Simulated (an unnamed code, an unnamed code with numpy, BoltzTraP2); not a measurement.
# Selenium: hole mobility, acoustic against temperature, fitted and tested on a withheld row

System: Selenium, 3 Se in the cell, space group P3_121. Cell as run: a = 4.522, b = 4.522, c = 5.045 Å, angles 90.0, 90.0, 120.0°, 3 atoms. From the study “Selenium: polar coupling, polarons and model mobilities”.

Method: DFT PBE, scalar-relativistic, plane waves, PAW (unnamed code). Settings shared by all rows: cutoff 420 eV. The relaxation-time mobilities include in-scattering, computed again from the inputs after a first pass without it. The continuum model cannot tell whether a carrier traps itself on a few atoms, as holes do in many halides and oxides. Two models stand side by side: the polaron model dresses the carrier and counts polar modes alone, while the relaxation-time model keeps the bare mass and adds acoustic and impurity scattering, so their mobilities need not agree. Hellwarth's formula also reads low where kT is well under the phonon energy, by about 3kT/2ħω. These are closed-form models on parabolic, isotropic bands, good for trends.

Models at n = N_ionised = 1e16 cm^-3; no intervalley or optical deformation scattering.

The table, with one value held back:

| temperature (K) | hole mobility, acoustic (cm²/Vs) |
| --- | --- |
| 100 | 1810 |
| 150 | 986 |
| 200 | ? |
| 300 | 348 |
| 400 | 226 |
| 500 | 162 |
| 700 | 98 |

What hole mobility, acoustic should the row at temperature = 200 K hold? Fit a suitable law to the other rows.

**Law.** Phonon-limited mobilities often follow a power of the temperature over a limited range, a straight line of ln μ against ln T. Only rows from 200 K up are used. In symbols, ln μ = c0 + c1 ln T, with hole mobility, acoustic in cm²/Vs.

**Fit.** Least squares on 4 rows: the means are 6.11525 for ln T and 5.23633 for ln μ; the sums about the means are Sxx = 0.384441 and Sxy = -0.574849. So c1 = Sxy/Sxx = -1.4953 and c0 = 5.23633 − c1 × 6.11525 = 14.38.

| temperature (K) | ln T | ln μ | computed | fit | computed − fit |
| --- | --- | --- | --- | --- | --- |
| 300 | 5.7038 | 5.8522 | 348 | 347.6 | 0.4 |
| 400 | 5.9915 | 5.4205 | 226 | 226.1 | -0.1 |
| 500 | 6.2146 | 5.0876 | 162 | 162.0 | 0.0 |
| 700 | 6.5511 | 4.5850 | 98 | 97.9 | 0.1 |

The exponent is c1 = -1.5, so μ goes as T^-1.5 over this range. This recovers the T^(−3/2) law that the deformation-potential formula has built in.

**Prediction.** At temperature = 200 K, ln T = 5.2983, the fit gives ln μ = 6.4575, so the law predicts 637.4 cm²/Vs. The computed value is 640 cm²/Vs, 2.6 above the prediction (0.4 % of it). The row lies beyond the fitted rows, so this is an extrapolation.

Wall times in the study that this comes from, which may hold more runs than are used here (Se, 3 atoms), all on 2 threads of AMD EPYC 9R45 (Zen 5), shared host:

| program | run | level | k-mesh | cutoff | dense mesh | runs | wall time |
| --- | --- | --- | --- | --- | --- | --- | --- |
| unnamed code | SCF | PBE | 6×6×4 | 420 eV | – | 1 | 0.88 s |
| unnamed code | cell relaxation | PBE | 9×9×6 | 420 eV | – | 4 | 4.3 to 17 s each |
| unnamed code | SCF, dense-mesh levels and bands, from a saved state | PBE | 9×9×6 | 420 eV | 18×18×12 | 1 | 13 s |
| unnamed code | SCF and states at listed k-points, from a saved state | PBE | 9×9×6 | 420 eV | – | 3 | 2.3 to 7.2 s each |
| BoltzTraP2 | BoltzTraP2 interpolation and integration | PBE | – | – | 18×18×12 | 1 | 3 s |
| unnamed code | relaxation of atoms and states at listed k-points | PBE | 6×6×4 | 420 eV | – | 6 | 2.6 to 6.6 s each |
| unnamed code | DFPT phonons | PBE | 9×9×6 | 420 eV | – | 1 | 2 min |
| unnamed code | SCF | PBE, spin-orbit | 9×9×6 | 420 eV | – | 2 | 13 to 20 s each |
| unnamed code | SCF, dense-mesh levels and bands, from a saved state | PBE, spin-orbit | 9×9×6 | 420 eV | 18×18×10 | 1 | 79 s |
| unnamed code | SCF and states at listed k-points, from a saved state | PBE, spin-orbit | 9×9×6 | 420 eV | – | 3 | 14 to 51 s each |
| BoltzTraP2 | BoltzTraP2 interpolation and integration | PBE, spin-orbit | – | – | 18×18×10 | 1 | 2.8 s |

[Hosts, paths, dates, database ids (printed as entryN), source tags and the programs' standing remarks are cut or masked in the printed files.]
